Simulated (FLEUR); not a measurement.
Computed results, one entry a study.

### Magnetic state of EuSe from several starts

Symmetry: Fm-3m, No. 225, cubic system. Conventional cell: a = 6.191 Å, b = 6.191 Å, c = 6.191 Å, α = 90.00°, β = 90.00°, γ = 90.00°. Nearest to Eu lie 6 Se at 3.10 Å. Nearest to Se lie 6 Eu at 3.10 Å. Farther neighbours and most contacts between anions are not listed.

- method: LDA (VWN) with U = 6.7 eV, J = 0.7 eV on Eu f; all-electron FLAPW, Dirac cores, scalar-relativistic bands (and 1 further level or step)
- program: FLEUR MaX-R8.1
- settings of one run: kmax 3.6 1/bohr, gmax 10.8 1/bohr, muffin tin radii Eu: 2.8, Se: 2.8 bohr, lmax Eu: [10, 8], Se: [10, 8], hist occupations, smearing width 0.08 eV, mixer Anderson, mixing 0.05, max iterations 130, stop 0.0001 me/bohr³, collinear spin, 6×6×3 k-mesh, double counting FLL, mesh matched on, seeded occupations whole cubic f orbitals, Hund's first rule, starting moments 7 -7 0 0 μB
- cost: 4 runs, 3.7 min in all on 4 MPI ranks of AMD EPYC 9R45, shared host (the runs of this entry)
- notes: Only 3 starts were tried; other patterns of signs, canted and longer-period orders were not.
- lowest state found: antiferromagnetic (initial antiferro q=(0,0,1/2) +-)
- largest site spin moment: 6.97 μB
- next finished state: ferromagnetic, with opposed induced moments, 1.47 meV a seeded atom higher
- orbital moment on the atom of largest spin, along its spin (spin–orbit run): -0.00649 μB
- spin plus orbital moment: Eu 6.95 μB

The lowest state found is antiferromagnetic, reached from the start antiferro q=(0,0,1/2) +-, with moments up to 6.97 μB. The two lowest states lie so close that the mesh, the functional or spin–orbit coupling could swap them.

[Hosts, paths, dates, database ids (printed as entryN), source tags and the programs' standing remarks are cut or masked in the printed files.]

[Where a cell is said to come from a database of computed structures, the database is the Materials Project.]
